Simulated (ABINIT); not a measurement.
# AlAs: electron–phonon self-energy of the band edges in ABINIT

How far do phonons shift the band edges of AlAs, and how fast does the sum over wavevectors converge?

Method: DFT PBEsol, scalar-relativistic, plane waves, PseudoDojo norm-conserving pseudopotentials, in ABINIT 10.8.3.

## Step 1: Set-up

Symmetry: F-43m, No. 216, cubic system. Conventional cell: a = 5.661 Å, b = 5.661 Å, c = 5.661 Å, α = 90.00°, β = 90.00°, γ = 90.00°. Nearest to Al lie 4 As at 2.45 Å. As has 4 Al at 2.45 Å nearest. Farther neighbours are not listed.

## Step 2: Relaxation

Gaps and masses hang on the geometry, which is therefore relaxed at this level first.

relax.abi reads:

```
# relaxation
ionmov 2
optcell 2
ecutsm 0.5
dilatmx 1.08
ntime 40
tolmxf 2.0d-06
tolvrs 1.0d-14
prtwf 0
prtden 0
chksymtnons 0

# basis, mesh and filling
ecut 42.0
ngkpt 6 6 6
nshiftk 1
shiftk 0.0 0.0 0.0
istwfk *1
occopt 1
nband 9
nstep 100
diemac 9.0
prtebands 0
prtgsr 0

# cell and atoms
acell 3*1.0 Angstrom
rprim 
    -2.8304 0.0 2.8304
    0.0 2.8304 2.8304
    -2.8304 2.8304 0.0
ntypat 2
znucl 13 33
natom 2
typat 1 2
xred 
    0.0 0.0 0.0
    0.25 0.25 0.25
pp_dirpath "./pseudo"
pseudos "Al.upf, As.upf"
```

Started as:

```
> OMP_NUM_THREADS=1 mpirun -n 8 abinit relax.abi > relax.log
```

Numbers of over 12 decimals in the logs are rounded to 6 here.

Log:

```text
- input  file    -> relax.abi
- output file    -> relax.abo
- root for input  files -> relaxi
- root for output files -> relaxo

 Symmetries : space group F-4 3 m (#216); Bravais cF (face-center cubic)
================================================================================
 Values of the parameters that define the memory need of the present run
     intxc =       0    ionmov =       2      iscf =       7    lmnmax =       6
[...]
0.01389    0.11111    0.11111    0.05556
           xangst      4.6274609156E-29 -4.6274609156E-29  1.3882382747E-28
[...]
xcart      8.7446337888E-29 -8.7446337888E-29  2.6233901366E-28
                      -2.6809282190E+00  2.6809282190E+00  2.6809282190E+00
             xred      2.4463449992E-29  2.4463449992E-29 -4.0772416653E-29
                       2.5000000000E-01  2.5000000000E-01  2.5000000000E-01
            znucl       13.00000   33.00000

================================================================================
[key lines of the parts left out:]
pressure_GPa:   2.5689E-05
Total energy (etotal) [Ha]= -1.08284593928396E+02
```

Elapsed: 15 s, on 8 MPI ranks of Arm Neoverse V2, shared host; peak memory 0.1 GiB; 2 min of CPU time.

The steps of the relaxation:

```csv
step,energy less that of the first step (eV),largest force (eV/Å),volume (Å³)
1,0.0000,0.0000,45.35
2,-0.0002,0.0000,45.42
3,-0.0006,0.0000,45.68
4,-0.0006,0.0000,45.69
```

```csv
"conventional cell, symmetrised",before,after,change
a (Å),5.661,5.675,+0.2 %
b (Å),5.661,5.675,+0.2 %
c (Å),5.661,5.675,+0.2 %
volume (Å³/atom),22.67,22.84,+0.7 %
```

The relaxed structure:

```xyz
2
Lattice="-2.8374 0.0000 2.8374 0.0000 2.8374 2.8374 -2.8374 2.8374 0.0000" Properties=species:S:1:pos:R:3 pbc="T T T"
Al    0.0000    0.0000    0.0000
As   -1.4187    1.4187    1.4187
```

This step gave:

* free energy: -2946.5739 eV
* volume per atom: 22.84 Å³
* pressure: 2.57e-5 GPa

The cell grew by 0.7 % in volume.

## Step 3: Ground state

The ground state, with its potential written out for the Sternheimer part of the self-energy.

gs.abi reads:

```
# ground state
tolvrs 1.0d-16
prtden 1
prtwf 1

# basis, mesh and filling
ecut 42.0
ngkpt 8 8 8
nshiftk 1
shiftk 0.0 0.0 0.0
istwfk *1
occopt 1
nband 9
nstep 100
diemac 9.0
prtebands 0
prtgsr 0

# cell and atoms
acell 3*1.0 Angstrom
rprim 
    -2.837372235 0.0 2.837372235
    0.0 2.837372235 2.837372235
    -2.837372235 2.837372235 0.0
ntypat 2
znucl 13 33
natom 2
typat 1 2
xred 
    0.0 0.0 0.0
    0.25 0.25 0.25
pp_dirpath "./pseudo"
pseudos "Al.upf, As.upf"

prtpot 1
```

Started as:

```
> OMP_NUM_THREADS=1 mpirun -n 8 abinit gs.abi > gs.log
```

Log:

```text
- input  file    -> gs.abi
- output file    -> gs.abo
- root for input  files -> gsi
- root for output files -> gso

 Symmetries : space group F-4 3 m (#216); Bravais cF (face-center cubic)
================================================================================
 Values of the parameters that define the memory need of the present run
     intxc =       0    ionmov =       0      iscf =       7    lmnmax =       6
     lnmax =       6     mgfft =      48  mpssoang =       3    mqgrid =    3001
[...]
0.04688    0.09375    0.04688    0.02344    0.01172
           xangst      0.0000000000E+00  0.0000000000E+00  0.0000000000E+00
[...]
xcart      0.0000000000E+00  0.0000000000E+00  0.0000000000E+00
                      -2.6809282207E+00  2.6809282207E+00  2.6809282207E+00
             xred      0.0000000000E+00  0.0000000000E+00  0.0000000000E+00
                       2.5000000000E-01  2.5000000000E-01  2.5000000000E-01
            znucl       13.00000   33.00000

================================================================================
[key lines of the parts left out:]
pressure_GPa:  -2.1358E-02
```

Wall time 9.9 s (8 MPI ranks); peak memory 0.1 GiB; 78 s of CPU time.

This step gave:

```yaml
free_energy: -2946.5851 eV
pressure: -0.02136 GPa
```

The run ends at a pressure of -0.02 GPa.

## Step 4: Linear response on the coarse mesh

Phonons and first-order potentials on the 4×4×4 mesh, with the field response for the long-range dipole terms.

dfpt.abi reads:

```
ndtset 9

# common to the responses
getwfk_filepath "gso_WFK"
nqpt 1
kptopt 3
rfphon 1
rfatpol 1 2
rfdir 1 1 1
tolvrs 1.0d-08
prtpot 1
prtwf 0
prepgkk 0

# d/dk
qpt1 0.0 0.0 0.0
kptopt1 2
rfphon1 0
rfelfd1 2
iscf1 -3
tolvrs1 0.0
tolwfr1 1.0d-18
prtwf1 1
prtpot1 0

# zone centre: displacements and field
qpt2 0.0 0.0 0.0
kptopt2 2
rfelfd2 3
getddk2 1

# the other wavevectors
qpt3 0.25 0.0 0.0
qpt4 0.5 0.0 0.0
qpt5 0.25 0.25 0.0
qpt6 0.5 0.25 0.0
qpt7 -0.25 0.25 0.0
qpt8 0.5 0.5 0.0
qpt9 -0.25 0.5 0.25
getwfq_filepath3 "gso_WFK"
getwfq_filepath4 "gso_WFK"
getwfq_filepath5 "gso_WFK"
getwfq_filepath6 "gso_WFK"
getwfq_filepath7 "gso_WFK"
getwfq_filepath8 "gso_WFK"
getwfq_filepath9 "gso_WFK"

# basis, mesh and filling
ecut 42.0
ngkpt 8 8 8
nshiftk 1
shiftk 0.0 0.0 0.0
istwfk *1
occopt 1
nband 9
nstep 100
diemac 9.0
prtebands 0
prtgsr 0

# cell and atoms
acell 3*1.0 Angstrom
rprim 
    -2.837372235 0.0 2.837372235
    0.0 2.837372235 2.837372235
    -2.837372235 2.837372235 0.0
ntypat 2
znucl 13 33
natom 2
typat 1 2
xred 
    0.0 0.0 0.0
    0.25 0.25 0.25
pp_dirpath "./pseudo"
pseudos "Al.upf, As.upf"
```

Started as:

```
> OMP_NUM_THREADS=1 mpirun -n 8 abinit dfpt.abi > dfpt.log
```

Log:

```text
- input  file    -> dfpt.abi
- output file    -> dfpt.abo
- root for input  files -> dfpti
- root for output files -> dfpto

 DATASET    1 : space group F-4 3 m (#216); Bravais cF (face-center cubic)
================================================================================
 Values of the parameters that define the memory need for DATASET  1 (RF).
     intxc =       0      iscf =      -3    lmnmax =       6     lnmax =       6
     mgfft =      48  mpssoang =       3    mqgrid =    3001     natom =       2
[...]
[...]
                       outvars : Printing only first  50 k-points.
           xangst      0.0000000000E+00  0.0000000000E+00  0.0000000000E+00
[...]
xcart      0.0000000000E+00  0.0000000000E+00  0.0000000000E+00
                      -2.6809282207E+00  2.6809282207E+00  2.6809282207E+00
             xred      0.0000000000E+00  0.0000000000E+00  0.0000000000E+00
                       2.5000000000E-01  2.5000000000E-01  2.5000000000E-01
            znucl       13.00000   33.00000

================================================================================
```

Elapsed: 37 min, on 8 MPI ranks; peak memory 0.25 GiB.

ε∞:

```
10.07  0.00  0.00
 0.00 10.07  0.00
 0.00  0.00 10.07
```

The ε∞ is isotropic, 10.07.

## Step 5: Bands for the sum, k-mesh 4×4×4

The sum over wavevectors needs wavefunctions at k + q, with a few empty bands.

nscf4_19.abi reads:

```
# bands on the mesh of the sum
iscf -2
getden_filepath "gso_DEN"
tolwfr 1.0d-16
nbdbuf 4
prtwf 1

# basis, mesh and filling
ecut 42.0
ngkpt 4 4 4
nshiftk 1
shiftk 0.0 0.0 0.0
istwfk *1
occopt 1
nband 23
nstep 100
diemac 9.0
prtebands 0
prtgsr 0

# cell and atoms
acell 3*1.0 Angstrom
rprim 
    -2.837372235 0.0 2.837372235
    0.0 2.837372235 2.837372235
    -2.837372235 2.837372235 0.0
ntypat 2
znucl 13 33
natom 2
typat 1 2
xred 
    0.0 0.0 0.0
    0.25 0.25 0.25
pp_dirpath "./pseudo"
pseudos "Al.upf, As.upf"
```

Started as:

```
> OMP_NUM_THREADS=1 mpirun -n 8 abinit nscf4_19.abi > nscf4_19.log
```

Log:

```text
- input  file    -> nscf4_19.abi
- output file    -> nscf4_19.abo
- root for input  files -> nscf4_19i
- root for output files -> nscf4_19o

 Symmetries : space group F-4 3 m (#216); Bravais cF (face-center cubic)
================================================================================
 Values of the parameters that define the memory need of the present run
     intxc =       0    ionmov =       0      iscf =      -2    lmnmax =       6
     lnmax =       6     mgfft =      48  mpssoang =       3    mqgrid =    3001
[...]
typat      1  2
              wtk        0.01563    0.12500    0.06250    0.09375    0.37500    0.18750
                         0.04688    0.09375
           xangst      0.0000000000E+00  0.0000000000E+00  0.0000000000E+00
[...]
xcart      0.0000000000E+00  0.0000000000E+00  0.0000000000E+00
                      -2.6809282207E+00  2.6809282207E+00  2.6809282207E+00
             xred      0.0000000000E+00  0.0000000000E+00  0.0000000000E+00
                       2.5000000000E-01  2.5000000000E-01  2.5000000000E-01
            znucl       13.00000   33.00000

================================================================================
```

It took 4.9 s on 8 MPI ranks; peak memory 0.08 GiB; 38 s of CPU time.

Numbers from this step:

| Item | Value |
| --- | --- |
| gap on the mesh of this run | 1.338 eV |

## Step 6: Self-energy, k-mesh 4×4×4, fine mesh 4×4×4

The Fan–Migdal and Debye–Waller terms at the band edges. High empty bands enter by the Sternheimer equation, and the divergence of polar coupling at the zone centre is integrated analytically.

eph_q4.abi reads:

```
# electron-phonon self-energy
optdriver 7
eph_task 4
getddb_filepath "merged_DDB"
getdvdb_filepath "merged_DVDB"
getwfk_filepath "nscf4_19o_WFK"
getpot_filepath "gso_POT"
ddb_ngqpt 4 4 4
eph_ngqpt_fine 4 4 4
eph_stern 1
eph_intmeth 1
zcut 0.01 eV
tmesh 0.0 100.0 9
gw_qprange 0
symsigma 1
eph_frohl_ntheta 12
nfreqsp 201
freqspmin -1.0 eV
freqspmax 1.0 eV
prtphdos 0
mixprec 1
boxcutmin 1.1
tolwfr 1.0d-14

# basis, mesh and filling
ecut 42.0
ngkpt 4 4 4
nshiftk 1
shiftk 0.0 0.0 0.0
istwfk *1
occopt 1
nband 19
nstep 100
diemac 9.0
prtebands 0
prtgsr 0

# cell and atoms
acell 3*1.0 Angstrom
rprim 
    -2.837372235 0.0 2.837372235
    0.0 2.837372235 2.837372235
    -2.837372235 2.837372235 0.0
ntypat 2
znucl 13 33
natom 2
typat 1 2
xred 
    0.0 0.0 0.0
    0.25 0.25 0.25
pp_dirpath "./pseudo"
pseudos "Al.upf, As.upf"
```

mrgddb.in reads:

```
merged_DDB
merged
8
dfpto_DS2_DDB
dfpto_DS3_DDB
dfpto_DS4_DDB
dfpto_DS5_DDB
dfpto_DS6_DDB
dfpto_DS7_DDB
dfpto_DS8_DDB
dfpto_DS9_DDB
```

mrgdv.in reads:

```
merged_DVDB
merged
28
dfpto_DS2_POT1
dfpto_DS2_POT4
dfpto_DS3_POT1
dfpto_DS3_POT2
dfpto_DS3_POT4
dfpto_DS3_POT5
dfpto_DS4_POT1
dfpto_DS4_POT2
dfpto_DS4_POT4
dfpto_DS4_POT5
dfpto_DS5_POT1
dfpto_DS5_POT4
dfpto_DS6_POT1
dfpto_DS6_POT2
dfpto_DS6_POT3
dfpto_DS6_POT4
dfpto_DS6_POT5
dfpto_DS6_POT6
dfpto_DS7_POT1
dfpto_DS7_POT3
dfpto_DS7_POT4
dfpto_DS7_POT6
dfpto_DS8_POT1
dfpto_DS8_POT4
dfpto_DS9_POT1
dfpto_DS9_POT2
dfpto_DS9_POT4
dfpto_DS9_POT5
```

Started as:

```
> OMP_NUM_THREADS=1 mpirun -n 8 abinit eph_q4.abi > eph_q4.log
```

Log:

```text
- input  file    -> eph_q4.abi
- output file    -> eph_q4.abo
- root for input  files -> eph_q4i
- root for output files -> eph_q4o

 Symmetries : space group F-4 3 m (#216); Bravais cF (face-center cubic)
================================================================================
 Values of the parameters that define the memory need of the present run
     intxc =       0    ionmov =       0      iscf =       7    lmnmax =       6
     lnmax =       6     mgfft =      27  mpssoang =       3    mqgrid =    3001
[...]
tolwfr      1.00000000E-14
            tmesh      0.00000000E+00  1.00000000E+02  9.00000000E+00
            typat      1  2
           xangst      0.0000000000E+00  0.0000000000E+00  0.0000000000E+00
[...]
xcart      0.0000000000E+00  0.0000000000E+00  0.0000000000E+00
                      -2.6809282207E+00  2.6809282207E+00  2.6809282207E+00
             xred      0.0000000000E+00  0.0000000000E+00  0.0000000000E+00
                       2.5000000000E-01  2.5000000000E-01  2.5000000000E-01
             zcut      3.67493222E-04 Hartree
            znucl       13.00000   33.00000

================================================================================
```

Run time: 4.9 s. Hardware: 8 MPI ranks; peak memory 0.09 GiB.

Bands 1 to 9 are filled; E_QP and Z are left blank where the level sits near a pole and the linearised equation fails. Self energy, by row:

```csv
T (K),k1,k2,k3,band,E_KS (eV),E_QP (eV),E_QP - E_KS (eV),Re Sigma(E_KS) (eV),Im Sigma(E_KS) (eV),Z,Fan-Migdal (eV),Debye-Waller (eV)
0,0,0,0,7,3.722,3.76,0.038,0.049,0,0.772,-0.098,0.148
0,0,0,0,8,3.722,3.76,0.038,0.049,0,0.772,-0.098,0.148
0,0,0,0,9,3.722,3.76,0.038,0.049,0,0.772,-0.098,0.148
0,0,0,0,10,5.615,5.564,-0.051,-0.054,0,0.954,-0.284,0.23
300,0,0,0,7,3.722,3.779,0.057,0.083,-0.001,0.685,-0.524,0.607
300,0,0,0,8,3.722,3.779,0.057,0.083,-0.001,0.685,-0.524,0.607
300,0,0,0,9,3.722,3.779,0.057,0.083,-0.001,0.685,-0.524,0.607
300,0,0,0,10,5.615,5.516,-0.1,-0.109,-0.001,0.912,-1.018,0.909
600,0,0,0,7,3.722,3.797,0.076,0.137,-0.002,0.553,-1.053,1.19
600,0,0,0,8,3.722,3.797,0.076,0.137,-0.002,0.553,-1.053,1.19
600,0,0,0,9,3.722,3.797,0.076,0.137,-0.002,0.553,-1.053,1.19
600,0,0,0,10,5.615,5.456,-0.159,-0.19,-0.002,0.838,-1.967,1.777
0,0.5,0.5,0,8,1.554,1.577,0.022,0.026,-0.002,0.854,-0.064,0.09
0,0.5,0.5,0,9,1.554,1.577,0.022,0.026,-0.002,0.854,-0.064,0.09
0,0.5,0.5,0,10,5.06,5.016,-0.044,-0.066,-0.005,0.668,-0.418,0.352
300,0.5,0.5,0,8,1.554,1.592,0.038,0.049,-0.004,0.766,-0.308,0.358
300,0.5,0.5,0,9,1.554,1.592,0.038,0.049,-0.004,0.766,-0.308,0.358
300,0.5,0.5,0,10,5.06,5.009,-0.051,-0.086,-0.008,0.586,-1.55,1.463
600,0.5,0.5,0,8,1.554,1.603,0.049,0.076,-0.007,0.645,-0.624,0.7
600,0.5,0.5,0,9,1.554,1.603,0.049,0.076,-0.007,0.645,-0.624,0.7
600,0.5,0.5,0,10,5.06,-,-,-0.121,-0.013,-,-2.991,2.871
```

Non-adiabatic Allen-Heine-Cardona theory, fixed cell. Table of shift of the fundamental gap, on the mass shell by temperature:

```csv
temperature (K),"shift of the fundamental gap, on the mass shell (meV)"
0,-115
100,-122
200,-143
300,-169
400,-198
500,-228
600,-258
700,-288
800,-319
```

## Step 7: Self-energy, k-mesh 8×8×8, fine mesh 8×8×8

A denser mesh for the sum, with the potentials interpolated from the coarse one.

eph_q8.abi, as its differences from eph_q4.abi of step 6:

```diff
@@ -5,6 +5,6 @@
 getdvdb_filepath "merged_DVDB"
-getwfk_filepath "nscf4_19o_WFK"
+getwfk_filepath "nscf8_19o_WFK"
 getpot_filepath "gso_POT"
 ddb_ngqpt 4 4 4
-eph_ngqpt_fine 4 4 4
+eph_ngqpt_fine 8 8 8
 eph_stern 1
@@ -26,3 +26,3 @@
 ecut 42.0
-ngkpt 4 4 4
+ngkpt 8 8 8
 nshiftk 1
```

Started as:

```
> OMP_NUM_THREADS=1 mpirun -n 8 abinit eph_q8.abi > eph_q8.log
```

Log:

```text
- input  file    -> eph_q8.abi
- output file    -> eph_q8.abo
- root for input  files -> eph_q8i
- root for output files -> eph_q8o

 Symmetries : space group F-4 3 m (#216); Bravais cF (face-center cubic)
================================================================================
 Values of the parameters that define the memory need of the present run
     intxc =       0    ionmov =       0      iscf =       7    lmnmax =       6
     lnmax =       6     mgfft =      27  mpssoang =       3    mqgrid =    3001
[...]
tolwfr      1.00000000E-14
            tmesh      0.00000000E+00  1.00000000E+02  9.00000000E+00
            typat      1  2
           xangst      0.0000000000E+00  0.0000000000E+00  0.0000000000E+00
[...]
xcart      0.0000000000E+00  0.0000000000E+00  0.0000000000E+00
                      -2.6809282207E+00  2.6809282207E+00  2.6809282207E+00
             xred      0.0000000000E+00  0.0000000000E+00  0.0000000000E+00
                       2.5000000000E-01  2.5000000000E-01  2.5000000000E-01
             zcut      3.67493222E-04 Hartree
            znucl       13.00000   33.00000

================================================================================
```

Elapsed: 12 s, on 8 MPI ranks; peak memory 0.13 GiB.

Bands 1 to 9 are filled; E_QP and Z are left blank where the level sits near a pole and the linearised equation fails. Self energy, by row:

```csv
T (K),k1,k2,k3,band,E_KS (eV),E_QP (eV),E_QP - E_KS (eV),Re Sigma(E_KS) (eV),Im Sigma(E_KS) (eV),Z,Fan-Migdal (eV),Debye-Waller (eV)
0,0,0,0,7,3.722,3.759,0.038,0.041,-0.001,0.91,-0.11,0.151
0,0,0,0,8,3.722,3.759,0.038,0.041,-0.001,0.91,-0.11,0.151
0,0,0,0,9,3.722,3.759,0.038,0.041,-0.001,0.91,-0.11,0.151
0,0,0,0,10,5.615,5.592,-0.024,-0.029,-0.002,0.826,-0.263,0.234
300,0,0,0,7,3.722,3.79,0.068,0.083,-0.002,0.827,-0.56,0.643
300,0,0,0,8,3.722,3.79,0.068,0.083,-0.002,0.827,-0.56,0.643
300,0,0,0,9,3.722,3.79,0.068,0.083,-0.002,0.827,-0.56,0.643
300,0,0,0,10,5.615,5.554,-0.061,-0.08,-0.003,0.77,-1.042,0.962
600,0,0,0,7,3.722,3.826,0.105,0.147,-0.003,0.712,-1.115,1.262
600,0,0,0,8,3.722,3.826,0.105,0.147,-0.003,0.712,-1.115,1.262
600,0,0,0,9,3.722,3.826,0.105,0.147,-0.003,0.712,-1.115,1.262
600,0,0,0,10,5.615,5.514,-0.101,-0.149,-0.005,0.68,-2.031,1.883
0,0.5,0.5,0,8,1.554,1.558,0.003,0.005,-0.004,0.71,-0.087,0.092
0,0.5,0.5,0,9,1.554,1.558,0.003,0.005,-0.004,0.71,-0.087,0.092
0,0.5,0.5,0,10,5.06,5.026,-0.034,-0.037,-0.001,0.922,-0.398,0.36
300,0.5,0.5,0,8,1.554,-,-,0.029,-0.024,-,-0.35,0.379
300,0.5,0.5,0,9,1.554,-,-,0.029,-0.024,-,-0.35,0.379
300,0.5,0.5,0,10,5.06,5.005,-0.055,-0.063,-0.001,0.876,-1.613,1.55
600,0.5,0.5,0,8,1.554,-,-,0.048,-0.058,-,-0.694,0.742
600,0.5,0.5,0,9,1.554,-,-,0.048,-0.058,-,-0.694,0.742
600,0.5,0.5,0,10,5.06,4.976,-0.084,-0.105,-0.003,0.8,-3.149,3.044
```

Non-adiabatic Allen-Heine-Cardona theory, fixed cell. Table of shift of the fundamental gap, on the mass shell by temperature:

```csv
temperature (K),"shift of the fundamental gap, on the mass shell (meV)"
0,-78
100,-89
200,-113
300,-146
400,-180
500,-215
600,-252
700,-288
800,-325
```

On the mass shell the zero-point shift moves by +37 meV from the mesh before.

[end of part 1 of 3]

[Launcher and loader lines and one remark on files are left out of these logs.]

[Logs are printed without paths, hosts, clocks, repeated set-up lines and the standing remarks that a program may print on its own settings, such as how far it seeks lower states.]

[Hosts, paths, dates, database ids (printed as entryN), source tags and the programs' standing remarks are cut or masked in the printed files.]
